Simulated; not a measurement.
# Phonon-limited resistivity of Te2Pt (P-3m1), part 2 of 4

Aim: how strongly do electrons couple to phonons in Te2Pt (P-3m1), and what resistivity does that give?

DFT PBE, scalar-relativistic, plane waves, PAW.

So far. Step 2 (Rough relaxation): The largest force is now 0.016 eV/Å and the largest stress component 0.16 GPa.

## Step 3: Relaxation

Lattice constant and positions set the bands and the force constants, so the cell is relaxed first.

The input, input.yaml:

```yaml
crystal:
  lattice:
    - [4.0888072576, 0.0, 0.0]
    - [-2.0444036288, 3.5410109563, 0.0]
    - [0.0, 0.0, 5.3910612853]
  atoms:
    - { symbol: Te, position: [0.3333333333, 0.6666666667, 0.2526604039] }
    - { symbol: Te, position: [0.6666666667, 0.3333333333, 0.7473395961] }
    - { symbol: Pt, position: [0.0, 0.0, 0.0] }
kpoints:
  mp_grid: { grid: [9, 9, 6] }
hamiltonian:
  xc: pbe
scf:
  occupations: { method: gaussian, width: 0.1 }
output:
  forces: true
  stress: true
  eigenvalues: true
  write_density: true
  write_potential: true
  elf: true
  volumetric_format: npy
relax:
  adjacent_minimum: "off"
  f_tol: 0.005
  max_steps: 80
  cell: { stress_tol: 0.05 }
```

Command:

```bash
> dft run input.yaml --threads 4 --pin off --max-ram 10240MiB --backend cpu --events-out ev --progress --plain --runs-dir out
```

Numbers of over 12 decimals in the logs are rounded to 6 here.

Output:

```text
[the first part of the log is left out]
  E_vxc        = -511.639856  (∫ρ·V_xc dr)
  E_paw        = -18779.100247  (= ΣΔE_a)
  E_vpaw       = -1049.263636  (= ΣTr[D̂ρ^β])
  E_aug_tail   = -0.000118  (compensation charges beyond the density's cutoff)
  E_ewald      = -5540.311206
  E_smearing   = -0.006758  (= −TS)
  E_closure    = 0.000000  (closes the sum)
  Σ components = -26484.103283   (vs F -26484.103283, Δ=0.00e0)
--- Forces (eV/Å), atoms counted from 1 ---
  atom   1  Te    -0.00000000    -0.00000000     0.00011404
  atom   2  Te     0.00000000     0.00000000    -0.00011404
  atom   3  Pt     0.00000000     0.00000000     0.00000000
  max |Σ_I F_I| component: 1.45e-19 eV/Å
--- Stress (GPa, compression-positive) ---
        0.001991       0.000000      -0.000000
        0.000000       0.001991       0.000000
       -0.000000       0.000000       0.002631
  P = ⅓ Tr σ = 0.0022 GPa (0.022 kbar)
--- Band table (eV; the first three rows and the last of 62) ---
[...]
--- Relaxed structure (5 steps of the walk, 4 accepted, 1 SCFs on fresh bases) ---
[...]
cell:  # Å, volume = 77.6084 Å³
    - [4.091376, 0, -1.9175370422326662e-18]
    - [-2.045688, 3.543236, 1.284506254807402e-19]
    - [-2.528258012709142e-18, -1.264129006354589e-18, 5.353515]
  atoms:
    - { symbol: Te, position: [0.333333, 0.666667, 0.254336] }
    - { symbol: Te, position: [0.666667, 0.333333, 0.745664] }
    - { symbol: Pt, position: [0, 0, 0] }
```

It took 7 s on 4 threads of Intel Xeon 6975P-C (Granite Rapids), shared host; peak memory 0.55 GiB.

Relaxation path:

| step | energy less that of the first step (eV) | largest force component (eV/Å) | pressure (GPa) | volume (Å³) |
| --- | --- | --- | --- | --- |
| 1 | 0.0000 | 0.0193 | -0.03 | 78.05 |
| 2 | 0.0004 | 0.0791 | -0.06 | 77.39 |
| 3 | -0.0003 | 0.0008 | -0.02 | 77.82 |
| 4 | -0.0004 | 0.0044 | -0.01 | 77.72 |
| 5 | -0.0005 | 0.0001 | 0.00 | 77.61 |
| 6 | -0.0004 | 0.0001 | 0.00 | 77.61 |

The log counts 1 steps on a newly chosen plane-wave basis, not all of them marked here; energy and pressure can jump at such steps. Relaxation step 2 was tried and not accepted.

| conventional cell, symmetrised | before | after | change |
| --- | --- | --- | --- |
| a (Å) | 4.089 | 4.091 | +0.1 % |
| b (Å) | 4.089 | 4.091 | +0.1 % |
| c (Å) | 5.391 | 5.354 | -0.7 % |
| volume (Å³/atom) | 26.02 | 25.87 | -0.6 % |

The relaxed structure:

```xyz
3
Lattice="4.0914 0.0000 0.0000 -2.0457 3.5432 0.0000 0.0000 0.0000 5.3535" Properties=species:S:1:pos:R:3 pbc="T T T"
Te    0.0000    2.3622    1.3616
Te    2.0457    1.1811    3.9919
Pt    0.0000    0.0000    0.0000
```

Numbers from this step:

```
pressure        : 0.002204 GPa
volume per atom : 25.87 Å³
```

Electrostatic potential energy in the ac plane at fractional y = 0.000, with atoms of Pt within 0.2 Å of it. With pseudopotentials it is smooth inside the atoms' cores, unlike the true potential.

Values in eV, 18 rows by 14 columns, each cell a mean:
```
-62 -59 -34  -5  11  13  14  14  14  13   7 -12 -48 -60
-51 -43 -18   3  11  13  13  12  13  13   9  -1 -29 -47
-14  -8   4  10  12  12  10  10  11  12  12   9   0 -10
  7   9  12  13  12  11   8   7   9  11  13  13  10   8
 14  14  15  14  13  10   7   7   9  11  13  14  15  14
 16  16  16  15  13  11   9   8  10  12  14  15  16  16
 16  16  16  15  14  13  12  11  12  13  15  16  16  16
 17  17  16  16  15  14  13  13  14  14  15  16  16  17
 17  17  16  16  15  15  14  14  15  15  16  16  16  17
 17  17  16  16  15  15  14  14  14  15  16  16  16  17
 17  16  16  16  14  13  12  12  13  14  15  16  16  16
 16  16  16  15  14  12  10  10  11  12  14  15  16  16
 15  15  15  14  13  11   8   7   9  11  14  15  15  15
 11  12  13  14  12  10   7   7   8  11  13  14  13  12
 -7  -2   7  11  12  11  10   9  10  12  12  10   4  -4
-38 -30  -8   6  12  12  12  11  12  12  11   4 -17 -33
-62 -57 -31  -4  11  13  14  14  14  13   7 -10 -44 -59
-62 -62 -40  -9  10  13  14  14  14  13   6 -16 -52 -62
```
Columns run along a (4.1 Å; values clipped at the 3rd and 97th percentile), rows up along c (5.4 Å). Atoms in or near the plane, at fractional coordinates: Pt at (0.00, 0.00).

ELF in the ac plane at fractional y = 0.000, with atoms of Pt within 0.2 Å of it. It is the smooth field of the valence electrons, not physical close to the nuclei.

Ten even steps from '_' (0.01) to '@' (0.68), each cell a mean:
```
@@@@##++==--------====++%%@@
@@%%**====++++==++++====##@@
##**====++**********++====**
++======**##########**======
------==**##########**==----
::::::--**##%%%%####++--::::
____..::==**######++--::..__
______..::--++++==--::..____
________..::----::::..______
________::--====--::..______
____..::==++**##**++--..____
....::--++##%%%%####==::....
------==**##########++==----
======++**##########**======
**++====**##****##**++====++
@@##++==++++++++++++====**%%
@@@@##++====------====++%%@@
@@@@%%++----::::----==**@@@@
```
Columns run along a (4.1 Å), rows up along c (5.4 Å). Atoms in or near the plane, at fractional coordinates: Pt at (0.00, 0.00).

Valence density in the ac plane at fractional y = 0.000, with atoms of Pt within 0.2 Å of it. It is the smooth field of the valence electrons, not physical close to the nuclei.

Ten steps, logarithmic in the rise over the least value, from '0' (0 e/Å³) to '9' (11 e/Å³), each cell a mean:
```
99753211123589
88642221223478
65432222222345
33222222222223
11112222221111
00111222221110
00001112111000
00000111110000
00000111110000
00000111110000
00001111110000
00011122211100
11111222221111
22222222222222
54322222222345
77532222223467
99742211123589
99753211123689
```
Columns run along a (4.1 Å), rows up along c (5.4 Å). Atoms in or near the plane, at fractional coordinates: Pt at (0.00, 0.00).

The largest force is now 1.1e-4 eV/Å and the largest stress component 0.0026 GPa.

## Step 4: Relaxing tightly for phonons

Phonons are second derivatives about the minimum, so the remaining forces must be small: the thresholds are tightened.

The input, input.yaml:

```yaml
crystal:
  lattice:
    - [4.0913762868, 0.0, 0.0]
    - [-2.0456881434, 3.5432358008, 0.0]
    - [0.0, 0.0, 5.3535152543]
  atoms:
    - { symbol: Te, position: [0.3333333333, 0.6666666667, 0.2543355889] }
    - { symbol: Te, position: [0.6666666667, 0.3333333333, 0.7456644111] }
    - { symbol: Pt, position: [0.0, 0.0, 0.0] }
kpoints:
  mp_grid: { grid: [9, 9, 6] }
hamiltonian:
  xc: pbe
scf:
  occupations: { method: methfessel_paxton, width: 0.2 }
output:
  forces: true
  stress: true
  eigenvalues: true
relax:
  adjacent_minimum: "off"
  f_tol: 0.001
  max_steps: 60
  cell: { stress_tol: 0.01 }
```

Output:

```text
[the first part of the log is left out]
  E_vxc        = -511.641933  (∫ρ·V_xc dr)
  E_paw        = -18779.098701  (= ΣΔE_a)
  E_vpaw       = -1049.261858  (= ΣTr[D̂ρ^β])
  E_aug_tail   = -0.000119  (compensation charges beyond the density's cutoff)
  E_ewald      = -5539.589902
  E_smearing   = -0.000944  (= −TS)
  E_closure    = -0.000000  (closes the sum)
  Σ components = -26484.100535   (vs F -26484.100535, Δ=0.00e0)
--- Forces (eV/Å), atoms counted from 1 ---
  atom   1  Te    -0.00000000     0.00000000     0.00008611
[...]
0.000000       0.001675       0.000000
       -0.000000       0.000000      -0.001803
  P = ⅓ Tr σ = 0.0005 GPa (0.005 kbar)
--- Band table (eV; the first three rows and the last of 62) ---
[...]
--- Relaxed structure (3 steps of the walk, 2 accepted, 1 SCFs on fresh bases) ---
[...]
cell:  # Å, volume = 77.6200 Å³
    - [4.091717, 0.0, 0]
    - [-2.045859, 3.543531, 0]
    - [0, 0, 5.353422]
  atoms:
    - { symbol: Te, position: [0.333333, 0.666667, 0.254241] }
    - { symbol: Te, position: [0.666667, 0.333333, 0.745759] }
    - { symbol: Pt, position: [0, 0, 0] }
```

Run time: 4.7 s. Hardware: 4 threads; peak memory 0.54 GiB; 17 s of CPU time.

Little changed from the start: no atom moved by 0.005 Å and no cell edge by 0.1 %.

This step gave:

| Item | Value |
| --- | --- |
| pressure | 5.16e-4 GPa |

The largest force is now 8.6e-5 eV/Å and the largest stress component 0.0018 GPa, small enough for phonons.

## Step 5: Phonons: q 2×2×2, k 4×4×4

Couplings are defined for a stable lattice alone, so phonons come first.

The input, input.yaml:

```yaml
crystal:
  lattice:
    - [4.09171744, 0.0, 0.0]
    - [-2.04585872, 3.5435312481, 0.0]
    - [0.0, 0.0, 5.3534220142]
  atoms:
    - { symbol: Te, position: [0.3333333333, 0.6666666667, 0.2542407917] }
    - { symbol: Te, position: [0.6666666667, 0.3333333333, 0.7457592083] }
    - { symbol: Pt, position: [0.0, 0.0, 0.0] }
kpoints:
  mp_grid: { grid: [4, 4, 4] }
hamiltonian:
  xc: pbe
scf:
  occupations: { method: methfessel_paxton, width: 0.2 }
output:
  eigenvalues: true
phonons:
  method: dfpt
  qmesh: [2, 2, 2]
  temperatures: { t_max: 1000, t_step: 50 }
  qpath:
    path:
      - [[0.0, 0.0, 0.0], [0.5, 0.0, 0.0], [0.33333333, 0.33333333, 0.0], [0.0, 0.0, 0.0], [0.0, 0.0, 0.5], [0.5, 0.0, 0.5], [0.33333333, 0.33333333, 0.5], [0.0, 0.0, 0.5]]
      - [[0.5, 0.0, 0.5], [0.5, 0.0, 0.0]]
      - [[0.33333333, 0.33333333, 0.5], [0.33333333, 0.33333333, 0.0]]
    npoints: 10
```

Output:

```text
Warning: phonons: the dynamical matrix that this run interpolates holds no multipole term above the dipole-dipole one, and a site of this crystal is no centre of inversion, so its interpolated transverse optical and acoustic branches and sound speeds can stay off near Gamma, and the density of states and the thermodynamics with them. What a run solves at a wave vector of phonons.qpoints, Gamma apart, where the deck admits one, is free of this, and under fd what a larger phonons.supercell samples
[...]
Crystal: 3 atoms, lattice volume = 77.620 Å³
Basis set: ecut = 420 eV, 1553 PW (Γ), exchange–correlation on 60×60×72 points (8 copies of the dense FFT grid, shifted against one another)
Bands: 30, of which v1, the nominal top of the filled ones, is band 25 counted from 1 (24 counted from 0)
Symmetry: 12 space group operations
k-points: 13 of 64
[...]
SCF iter   1: F=—  HF=-26484.124755 eV  |F-HF|=—  |Δ(HF+E_count)|=         —  Δρ=3.62e-3  dr2=1.22e-2  ethr=1.77e-3  ⟨swp⟩=6.1  Hψ=1623  notcnv=0
[...]
SCF iter   9: F=-26484.121999 eV  HF=-26484.121999 eV  |F-HF|=1.09e-11  |Δ(HF+E_count)|=  3.64e-12  S|Δr|=    0.00e0  Δρ=3.45e-8  dr2=9.58e-13  ethr=1.00e-12  ⟨swp⟩=8.6  Hψ=1969  notcnv=0
SCF 1 converged in 9 iterations: F = -26484.121999 eV  dr2 = 9.58e-13
[...]
SCF iter   1: F=—  HF=-26484.121997 eV  |F-HF|=—  |Δ(HF+E_count)|=         —  Δρ=5.67e-7  dr2=4.05e-10  ethr=1.77e-7  ⟨swp⟩=3.8  Hψ=2629  notcnv=0
eigensolver tolerance schedule: the retry pair's looser diagonalisation over-reported the residual by 218301.11 of it (diagonalisation noise at an unbounded share of the residual, at the tolerance the schedule requests for it); recorded, not acted on — ethr = c·dr2/N_el stays at c = 1.0e-1
[...]
SCF iter   2: F=—  HF=-26484.121999 eV  |F-HF|=—  |Δ(HF+E_count)|=   2.33e-6  S|Δr|=    0.00e0  Δρ=6.77e-7  dr2=6.83e-10  ethr=1.00e-12  ⟨swp⟩=4.0  Hψ=1148  notcnv=0
[...]
SCF iter   7: F=-26484.121999 eV  HF=-26484.121999 eV  |F-HF|=0.00e0  |Δ(HF+E_count)|=  3.64e-12  S|Δr|=    0.00e0  Δρ=3.02e-8  dr2=1.23e-12  ethr=1.00e-12  ⟨swp⟩=2.2  Hψ=1013  notcnv=0
SCF 2 converged in 7 iterations: F = -26484.121999 eV  dr2 = 1.23e-12
phonons: the bands overlap, so this run is a metal and interpolates without the dipole-dipole term. If the crystal is really an insulator or semiconductor, its LO-TO splitting is missing
NSCF: frozen V_eff on 13 k-points
[...]
DFPT response loops at q = (0, 0, 0) (fractional): preconditioner auto → Kerker (q_TF=auto, 2.535 Å⁻¹) (partly filled bands, converged f_vac=0.018); β = 1.00, the filter's whole step (`scf.mixing.beta` (0.50) is not read by the response loops under this deck's `scf.mixing.preconditioner`; to damp them name `kerker` or `kerker_dos`, under which they read `scf.mixing.beta`, and type it under 1.00, their step now; both keys bind the ground state too); Broyden in place of MSR1
[...]
SCF converged after 9 iterations
Stability not checked: this state was not tested for a lower state beside it, because cold or Methfessel-Paxton smearing, or corrected tetrahedra, fill the levels in a way that the test cannot read (fill_not_monotonic; see scf.lower_state_search)
Free energy (F): -26484.121999 eV
[...]
Internal energy: -26484.122619 eV  (E = F + TS)
E sigma→0 (E₀):  -26484.122154 eV
Entropy (-TS):   0.000619 eV (0.206 meV/atom)
Fermi energy:    12.773706 eV
[...]
--- Band table (eV; the first three rows and the last of 13) ---
  k-point 0: bands = [... 21 lower, 10.1581, 12.2298, 12.2298, 13.7693, 13.7693, 14.0203, 15.5978, 16.6638, ... 1 higher]
  k-point 1: bands = [... 21 lower, 10.2267, 11.8992, 11.8992, 12.6876, 14.2855, 14.2855, 16.0716, 17.5705, ... 1 higher]
  k-point 2: bands = [... 21 lower, 10.5198, 11.2126, 11.6478, 11.6478, 14.7984, 14.7984, 16.8597, 17.8532, ... 1 higher]
  k-point 12: bands = [... 21 lower, 9.4748, 9.9696, 10.1133, 10.6094, 14.4180, 14.6007, 17.5218, 18.4778, ... 1 higher]
--- Phonons (Γ-DFPT): 4 representative perturbations + reference (Σ response iterations 12) ---
  ASR residual: 3.325e-5 → 0.000e0 eV/Å²; symmetrization residual: 4.170e-5 eV/Å²
  ASR residual per site (eV/Å²): 3.33e-5 3.33e-5 7.78e-6
  Γ frequencies (cm⁻¹): 0.00 0.00 0.00 101.73 101.73 141.85 154.11 159.35 159.35
--- Phonons (arbitrary-q DFPT): 4 irreducible q on the 2×2×2 mesh ---
  q = [0.0000, 0.0000, 0.0000] (star 1, of the zone-centre solve; hermiticity 8.08e-6, symmetrization 3.45e-12): -0.00 -0.00 0.00 101.73 101.73 141.85 154.11 159.35 159.35
  q = [0.0000, 0.0000, -0.5000] (star 1, 4 solved perturbations in 74 linear systems a pass and spin channel, the states on 24 of 64 k-point pairs; hermiticity 6.83e-5, symmetrization 3.33e-5): 30.71 30.71 43.57 115.16 115.16 141.85 161.05 166.17 166.17
  q = [0.0000, -0.5000, 0.0000] (star 3, 6 solved perturbations on 24 of 64 k-point pairs; hermiticity 9.09e-6, symmetrization 2.32e-13): 61.44 75.31 98.75 106.84 111.55 140.36 146.31 154.61 162.27
[...]
sum rule: each row above includes the acoustic sum rule's correction from the zone centre's row sums; it moved no ω² by more than (0.27 cm⁻¹)²
  mesh force constants: q→R imaginary residual 2.30e-17; ASR residual 3.325e-5 → 0.000e0 eV/Å²; symmetrization residual 6.217e-15 eV/Å²
  interpolated dispersion: 93 rows × 9 modes
  density of states and harmonic sums: on the 18×18×12 q-mesh, interpolated from the force constants of a 2×2×2 supercell (no non-analytic term)
  largest difference from the sums on the solved wave vectors: F 1.01e-1 eV, S 1.33e-4 and C_V 3.22e-5 eV/K
  zero-point energy: 0.063765 eV/cell   skipped modes (ω ≤ 0): 3   left out of the sums: 8.57e-5 of the cell's modes: C_V's classical limit lies that fraction below 3 k_B per atom; for a crystal, a wire or a layer, F and S can be off by more, and a phonons.interpolated_qmesh denser along its periods is the remedy for the sampling
```

Run time: 20 s. Hardware: 4 threads; peak memory 0.66 GiB.

This step gave:

```yaml
zero_point_energy: 0.06377 eV/cell
share_of_imaginary_modes_in_the_plain_interpolation_between_solved_wavevectors: 0
highest_frequency_solved_or_plainly_interpolated: 166.2 cm⁻¹
debye_temperature_second_moment: 225 K
```

Solved on the 2×2×2 mesh alone; all other wavevectors are interpolated. Phonon branches along the path, in cm⁻¹:

| point | branch 1 | branch 2 | branch 3 | branch 4 | branch 5 | branch 6 | branch 7 | branch 8 | branch 9 |
| --- | --- | --- | --- | --- | --- | --- | --- | --- | --- |
| Γ | 0 | 0 | 0 | 102 | 102 | 142 | 154 | 159 | 159 |
| halfway | 36 | 37 | 70 | 109 | 120 | 137 | 148 | 158 | 159 |
| M | 61 | 75 | 99 | 107 | 112 | 140 | 146 | 155 | 162 |
| halfway | 75 | 75 | 102 | 108 | 109 | 138 | 148 | 154 | 161 |
| K | 77 | 97 | 97 | 106 | 106 | 135 | 149 | 157 | 157 |
| halfway | 42 | 49 | 75 | 114 | 118 | 136 | 148 | 156 | 160 |
| Γ | 0 | 0 | 0 | 102 | 102 | 142 | 154 | 159 | 159 |
| halfway | 22 | 22 | 31 | 109 | 109 | 142 | 158 | 163 | 163 |
| A | 31 | 31 | 44 | 115 | 115 | 142 | 161 | 166 | 166 |
| halfway | 44 | 47 | 73 | 111 | 129 | 137 | 152 | 163 | 164 |
| L | 64 | 68 | 95 | 109 | 115 | 144 | 149 | 155 | 160 |
| halfway | 66 | 82 | 101 | 108 | 113 | 144 | 146 | 151 | 159 |
| H | 71 | 104 | 104 | 106 | 106 | 138 | 145 | 153 | 153 |
| halfway | 48 | 55 | 78 | 113 | 127 | 136 | 151 | 161 | 163 |
| A | 31 | 31 | 44 | 115 | 115 | 142 | 161 | 166 | 166 |
| jump to L | 64 | 68 | 95 | 109 | 115 | 144 | 149 | 155 | 160 |
| halfway | 65 | 70 | 101 | 104 | 113 | 143 | 147 | 155 | 161 |
| M | 61 | 75 | 99 | 107 | 112 | 140 | 146 | 155 | 162 |
| jump to H | 71 | 104 | 104 | 106 | 106 | 138 | 145 | 153 | 153 |
| halfway | 74 | 100 | 100 | 106 | 106 | 136 | 147 | 155 | 155 |
| K | 77 | 97 | 97 | 106 | 106 | 135 | 149 | 157 | 157 |

The phonon branches as a text plot (rows in cm⁻¹):

```
    163 |*  ********  ***** ****************     ***********
    156 |************************   *** ********** *** **********
    149 |  ****************            ******* ****    ***** ****
    142 |***   ***        ***********   *********   *********
    135 |   ***   ********           ***         ***        *****
    128 |                            ***          **
    121 |   ***          *          *   **       *  **
    114 |  *   ***    *****     *******   ***   ************
    107 |**************   *** **       * *******       **********
    100 |*     **** ***     **          ** *** **       **** ****
     93 |     *     ** *               *  *            *
     86 |          *    *                   *   **
     79 |    *  ** ****  *                        *            **
     72 |   *  *  *   **              *   ** ***         ******
     65 |       **     *             *  *****   ** *   *****
     58 |     **        *              **         * *
     50 |     *          **         * *          **
     43 |  * *           *       ******            ****
     36 |   *              *    *  ***              ***
     29 | *               *      ***                  *
     22 |  *               *   **
     15 |***              * * **
      8 |**                ** *
      1 |*                  **
         Γ      M   K        Γ    A       L   H       A|L  M|H  K
```

Lowest modes at the softest wavevector of the mesh. Modes at q = (0.000, 0.000, 0.500), with each element's share of the kinetic energy:

| mode | frequency (cm⁻¹) | Te % | Pt % |
| --- | --- | --- | --- |
| 1 | 30.7 | 55 | 45 |
| 2 | 30.7 | 55 | 45 |
| 3 | 43.6 | 54 | 46 |
| 4 | 115.2 | 100 | 0 |
| 5 | 115.2 | 100 | 0 |
| 6 | 141.9 | 100 | 0 |

Displacements in mode 2 (30.7 cm⁻¹), the largest set to 1, in the home cell:
```
Te1 -0.12  0.96  0.00
Te2  0.12 -0.96  0.00
Pt3 -0.13  1.00  0.00
```

Displacements in mode 3 (43.6 cm⁻¹), the largest set to 1, in the home cell:
```
Te1  0.00  0.00  0.94
Te2  0.00  0.00 -0.94
Pt3  0.00  0.00  1.00
```

Among the solved wavevectors the lowest mode, translations apart, is 30.7 cm⁻¹, so these are real on this k mesh.

(Part 2 of 4 ends here.)

[Logs are printed without paths, hosts, clocks, repeated set-up lines and the standing remarks that a program may print on its own settings, such as how far it seeks lower states.]

[Hosts, paths, dates, database ids (printed as entryN), source tags and the programs' standing remarks are cut or masked in the printed files.]
